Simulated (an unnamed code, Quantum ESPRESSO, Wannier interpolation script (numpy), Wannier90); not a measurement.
# Ni: Hall conductivities by two programs, part 2 of 2

Aim: run one cell of Ni through two programs and see how far the Hall conductivities agree.

unnamed code, and Quantum ESPRESSO with Wannier90; PBE, plane waves, spinors with spin–orbit coupling; Wannier interpolation.

So far. Step 4 (Sums over the zone): On the meshes from coarse to fine the Hall conductivity along the spin axis at 300 K reads 2121, 2041 and 2083 S/cm. The last step changes it by about 2 %, so at the Fermi energy the sum has settled for this model. Step 5 (SCF on spinors, Quantum ESPRESSO): The run ends ferromagnetic, in the typed pattern.

**8. Wannier90**

Level of this step: PBE plane-wave DFT on spinors with spin-orbit coupling, PseudoDojo norm-conserving fully relativistic potentials; Wannier functions (Wannier90).

The subspace is chosen for smoothness across the zone with the frozen states kept; with no localisation steps the functions are the projections of the trial orbitals on that subspace.

File w.win:

```
num_wann = 18
num_bands = 38
exclude_bands = 1-8
dis_win_max = 59.91
dis_froz_max = 21.5
dis_num_iter = 100
dis_conv_tol = 1e-7
dis_mix_ratio = 0.8
num_iter = 0
conv_tol = 1e-6
conv_window = 4
num_print_cycles = 50
guiding_centres = true
spinors = true
spn_formatted = true
write_u_matrices = true
begin projections
f=0.000000,0.000000,0.000000:s;p;d
end projections
begin unit_cell_cart
ang
 0.00000000 1.76193500 1.76193500
 1.76193500 0.00000000 1.76193500
 1.76193500 1.76193500 0.00000000
end unit_cell_cart
begin atoms_frac
Ni 0.00000000 0.00000000 0.00000000
end atoms_frac
mp_grid = 7 7 7
begin kpoints
 0.0000000000 0.0000000000 0.0000000000
 0.0000000000 0.0000000000 0.1428571429
 0.0000000000 0.0000000000 0.2857142857
 ... (the rest of the uniform mesh)
end kpoints
```

Launch:

```sh
OMP_NUM_THREADS=1 mpirun -n 4 wannier90.x w > wannier90.out
```

What it wrote:

```text
[excerpt: banners, tables of k-points and intermediate centres left out]
                                    SYSTEM
                                    ------
                              Lattice Vectors (Ang)
                    a_1     0.000000   1.761935   1.761935
                    a_2     1.761935   0.000000   1.761935
                    a_3     1.761935   1.761935   0.000000
                   Unit Cell Volume:      10.93955  (Ang^3)
                        Reciprocal-Space Vectors (Ang^-1)
                    b_1    -1.783035   1.783035   1.783035
[...]
|    Tag                                                Ncalls|
 |---------------------------------------------------------------------------|
 |kmesh: get                                        :         1|
 |overlap: read                                     :         1|
 |dis: main                                         :         1|
 |wann: main                                        :         1|
 |plot: main                                        :         1|
 *---------------------------------------------------------------------------*
 All done: wannier90 exiting
```

Hardware: 4 MPI ranks of Arm Neoverse N1, shared host.

This step gave:

* gauge-invariant spread: 10.50 Å²
* diagonal spread: 4.12e-5 Å²
* off-diagonal spread: 9.628 Å²
* total spread: 20.13 Å²

Interpolated by postw90 (geninterp) along a path through the zone, the model misses the run's bands near the Fermi energy by 18 meV r.m.s. (182 meV at most).

**9. Berry-phase sums**

The same sums are made on Wannier90's model.

A script takes Wannier90's subspace and gauge as they are, with no iterations of its own, and reads the exact spin matrices. Pairs of states closer than 0.02 eV are damped in the spin and orbital sums (the key broadening serves the optics alone). Meshes are rounded to multiples of the Wannier mesh, and the results are averaged over the point group, which imposes its zeros and equalities. Vectors are given as (σ_yz, σ_zx, σ_xy). The axis is that of the majority spin, which the programs print as a positive magnetization (up less down electrons); the magnetic moment of electrons points against their spin, so papers that count along it give the other sign.

File berry.in:

```
seed = w
model = wannier90
reduce_mesh = true
fermi_energy = 18.50483
temperature = 300
threads = 4
electrons = 10
moments = 0.441 0.441 0.441
meshes = 49 49 49  105 105 105  154 154 154
outer_window = 9.16 59.91
frozen_window = 9.16 21.5
broadening = 0.2
plane = -0.5 -0.0 -0.5  1 0 0  0 0 1
plane_points = 61
node_window = 0.2
node_mesh = 14
```

Launch:

```sh
python berry.py berry.in
```

What it wrote:

```text
Wannier interpolation of Berry-phase quantities

 bands 38, functions 18, k-points 343 (7 7 7), neighbours 8
 states in the outer window: 22 to 36; frozen: 10 to 12
 subspace: Omega_I = 10.5009 A^2 [...]; least singular value of the projections 2.44e-01; [...]; share on the trial orbitals 0.9724
 total spread 20.1290 A^2
   n      centre (A)                     spread (A^2)
   1    0.0000    0.0000    0.0000     1.8531
   2    0.0000    0.0000    0.0000     1.8593
   3    0.0000    0.0000    0.0000     1.9068
   4    0.0000    0.0000    0.0000     1.9139
   5    0.0000    0.0000    0.0000     1.9068
   6    0.0000    0.0000    0.0000     1.9139
[...]
sums are averaged over 12 operations of the point group (6 with time reversal)
 Fermi level of the model for 10 electrons at 300 K: 18.5202 eV (+15 meV from the typed one)
 model ready after 23 s

 anomalous Hall conductivity at the Fermi level (S/cm)
   mesh            T = 0: yz          zx          xy    |  T: yz          zx          xy       seconds   points summed
   49   49   49       1354.6      1354.6      1354.6  |      1208.4      1208.4      1208.4      34.5    117649
  105  105  105       1272.4      1272.4      1272.4  |      1280.5      1280.5      1280.5      35.5    117992
  154  154  154       1275.2      1275.2      1275.2  |      1219.6      1219.6      1219.6     102.1    351232
 mesh 49 49 49: spin Hall z:xy x:yz y:zx    1693.9    1693.9    1693.9; orbital    1006.7    1006.7    1006.7; Nernst   1.216   1.216   1.216
 mesh 105 105 105: spin Hall z:xy x:yz y:zx    1705.7    1705.7    1705.7; orbital    1036.3    1036.3    1036.3; Nernst   2.350   2.350   2.350
 mesh 154 154 154: spin Hall z:xy x:yz y:zx    1698.6    1698.6    1698.6; orbital    1026.8    1026.8    1026.8; Nernst   1.614   1.614   1.614
 largest part removed by the averaging on the shifted mesh 49 49 49 (noise of model and mesh): ahc 76, shc 19, ohc 122

 at the Fermi level, T = 300 K: states below 10.000, density of states 1.658 /eV a cell
 anomalous Nernst conductivity yz zx xy (A/(m K)):     1.614     1.614     1.614
 plasma energies xx yy zz (eV):    6.674    6.674    6.674
 spin moment of the model (muB):    0.386    0.386    0.386
 orbital moment about the atoms (muB):   0.0331   0.0331   0.0331
 spin Hall conductivity ((hbar/e) S/cm); rows current, columns field
   x         0.0     -242.7      242.7
           377.6       98.6     1698.6
          -377.6    -1698.6      -98.6
   y       -98.6     -377.6    -1698.6
           242.7        0.0     -242.7
          1698.6      377.6       98.6
   z        98.6     1698.6      377.6
         -1698.6      -98.6     -377.6
          -242.7      242.7        0.0
 orbital (atom-centred) Hall conductivity ((hbar/e) S/cm); rows current, columns field
   x         0.0       15.4      -15.4
            22.8      -67.0     1026.8
           -22.8    -1026.8       67.0
   y        67.0      -22.8    -1026.8
           -15.4        0.0       15.4
          1026.8       22.8      -67.0
   z       -67.0     1026.8       22.8
         -1026.8       67.0      -22.8
            15.4      -15.4        0.0
[...]
curvature map on 61 x 61 points: largest |Omega| x y z (A^2)    36325.8     8726.0    36325.7

 touching points of neighbouring bands within 0.2 eV: 28 found (17 s; the search isn't exhaustive)
    k (fractional)              lower band  E-EF (eV)  Chern number
  -0.1022  -0.0001  -0.3666       11      -0.030 line or unresolved
  -0.0001  -0.3666  -0.1022       11      -0.030 line or unresolved
  -0.3666  -0.1022  -0.0001       11      -0.030 line or unresolved
   0.0001   0.1022   0.3666       11      -0.030 line or unresolved
   0.3666   0.0001   0.1022       11      -0.030 line or unresolved
   0.0001   0.3666   0.1022       11      -0.030 line or unresolved
  -0.3664  -0.3664   0.0091       10      -0.042       -1
  -0.3664   0.0091  -0.3664       10      -0.042       -1
   0.0091  -0.3664  -0.3664       10      -0.042       -1
   0.3748   0.0021   0.3748       11       0.036       +1
   0.3748   0.3748   0.0021       11       0.036       +1
   0.0021   0.3748   0.3748       11       0.036       +1
  -0.4003  -0.3769  -0.0227        9      -0.041       +1
  -0.0227  -0.3769  -0.4003        9      -0.041 line or unresolved
  -0.3769  -0.0227  -0.4003        9      -0.041 line or unresolved
  -0.0227  -0.4003  -0.3769        9      -0.041       +1
  -0.4003  -0.0227  -0.3769        9      -0.041       +1
  -0.3769  -0.4003  -0.0227        9      -0.041       +1
  -0.3748  -0.0021  -0.3748       11       0.036       -1
  -0.0021  -0.3748  -0.3748       11       0.036       -1
  -0.3748  -0.3748  -0.0021       11       0.036       -1
  -0.1022  -0.3666  -0.0001       11      -0.030 line or unresolved
  -0.0001  -0.1022  -0.3666       11      -0.030 line or unresolved
   0.3666   0.1022   0.0001       11      -0.030 line or unresolved
   0.4784  -0.4776  -0.4776       10       0.150 line or unresolved
  -0.4776  -0.4776   0.4784       10       0.150 line or unresolved
  -0.4776   0.4784  -0.4776       10       0.150 line or unresolved
   0.1022   0.0001   0.3666       11      -0.030 line or unresolved

 done after 216 s
```

Elapsed: 3.6 min, on 4 threads; peak memory 0.39 GiB.

The model follows the run's bands within 1.5 eV of the Fermi energy to 18 meV r.m.s. and 182 meV at worst, inside the 50 and 400 meV that were set as limits.

On the meshes from coarse to fine the Hall conductivity along the spin axis at 300 K reads 2093, 2218 and 2112 S/cm. The last step changes it by about 5 %.

**10. Side by side**

Potentials: norm-conserving in the unnamed code, norm-conserving in Quantum ESPRESSO (the same PseudoDojo files). Cutoffs 1070 and 1129.3 eV, self-consistent meshes 10×10×10 and 10×10×10, smearing 0.05 and 0.05 eV.

| quantity | unnamed code | Quantum ESPRESSO |
| --- | --- | --- |
| Hall conductivity along the spin axis (S/cm) | 2083 | 2112 |
| miss along the path near the Fermi energy, r.m.s. (eV) | 0.01232 | 0.0179 |

The runs together, line yz. Table of anomalous Hall conductivity, yz by shift of the Fermi energy, zero at the neutral filling:

| shift of the Fermi energy (eV) | unnamed code (S/cm) | Quantum ESPRESSO (S/cm) |
| --- | --- | --- |
| -1.50 | -334 | -333 |
| -1.40 | -193 | -178 |
| -1.30 | -306 | -289 |
| -1.20 | -467 | -435 |
| -1.10 | -799 | -780 |
| -1.00 | -1100 | -1085 |
| -0.90 | -1362 | -1342 |
| -0.80 | -1604 | -1555 |
| -0.65 | -836 | -832 |
| -0.55 | -331 | -335 |
| -0.45 | -159 | -159 |
| -0.35 | -2.8 | 1.8 |
| -0.25 | 210 | 228 |
| -0.15 | 585 | 632 |
| -0.05 | 1152 | 1223 |
| 0.00 | 1202 | 1220 |
| 0.05 | 1059 | 1035 |
| 0.15 | 834 | 818 |
| 0.25 | 648 | 635 |
| 0.35 | 426 | 415 |
| 0.45 | 206 | 200 |
| 0.55 | 141 | 138 |
| 0.65 | 110 | 108 |
| 0.80 | 80.2 | 79.6 |
| 0.90 | 66.9 | 66.5 |
| 1.00 | 56.7 | 56.5 |
| 1.10 | 48.6 | 48.5 |
| 1.20 | 42.2 | 42.1 |
| 1.30 | 37 | 36.9 |
| 1.40 | 32.6 | 32.6 |
| 1.50 | 29 | 28.8 |

**11. By hand**

The volume an atom is 10.94 Å³, and its cube root, d = 2.22 Å, serves as a length scale. One conductance quantum over that length gives (e²/h)/d = 3.874×10⁻⁵ S / 2.22×10⁻⁸ cm = 1745 S/cm. The computed 2112 S/cm is 1.21 of that. For a sample with a resistivity of 50 μΩ cm (σ = 2×10⁴ S/cm, a value assumed for the example) the Hall angle would be 2112/20000 = 11 %.

**12. Results**

```json
{
  "Hall conductivity along the spin axis, the unnamed code": "2083 S/cm",
  "Hall conductivity along the spin axis, Quantum ESPRESSO": "2112 S/cm"
}
```

What this shows: The Hall conductivities, 2083 and 2112, differ by 1.4 % of the larger, which lies inside the last mesh step of the sums (105), so no difference between the programs is shown. A shift of the Fermi energy by ±0.1 eV moves the largest component of the unnamed-code model between 867 and 1202 S/cm. Leaving out the off-diagonal position elements (the tight-binding limit) moves the Hall vector by 0.014 %. Over the scan the two curves (yz) lie furthest apart at a shift of -0.05 eV (1152 against 1223), which is 4.5 % of the larger curve's peak. Both models are summed by one script on like meshes, so this tests the states and the Wannier functions, not the sum. The spin operators differ too: projected for the unnamed code, exact for Quantum ESPRESSO. postw90, at 0 K, on coarse meshes and at the typed Fermi energy, gives a Hall vector of (622, 622, 622) S/cm on 35×35×35; sums at 0 K on such meshes scatter widely, and this one lies far from the dense value. The self-consistent runs give net moments of 0.72 and 0.73 μB a cell. No headline spin Hall value is taken, since the listed components don't have their spin along these moments. Only the intrinsic part is computed; wherever there are carriers, scattering adds side-jump and skew parts of either sign. The typed magnetic state was kept.

Computed beside measured (counted along the magnetisation):

| run | computed (S/cm) | measured | ratio |
| --- | --- | --- | --- |
| unnamed code | -2083 | -646 | 3.22 |
| Quantum ESPRESSO | -2112 | -646 | 3.27 |

**Verdict.** The last run gives 3.27 of the measured value, a clear miss. The cited paper computes -2203 S/cm itself, close to the value here, so the miss is not peculiar to this run. The direction of the moments in the measurement isn't matched here. Measured values hold side-jump and skew-scattering parts, disorder and temperature, and differ between samples; the intrinsic part is sensitive to where the functional puts states near the Fermi energy.

[Logs and program files are shortened in this print: banners, set-up blocks, solver, clock and traceback lines can be left out without a mark of their own.]

[Logs are printed without paths, hosts, clocks, repeated set-up lines and the standing remarks that a program may print on its own settings, such as how far it seeks lower states.]

[Hosts, paths, dates, database ids (printed as entryN), source tags and the programs' standing remarks are cut or masked in the printed files.]

[Where a cell is said to come from a database of computed structures, the database is the Materials Project.]

[Lattice constants of own cells that a recipe calls measured were typed without a cited source.]

[This study's Quantum ESPRESSO runs used version 7.5.]
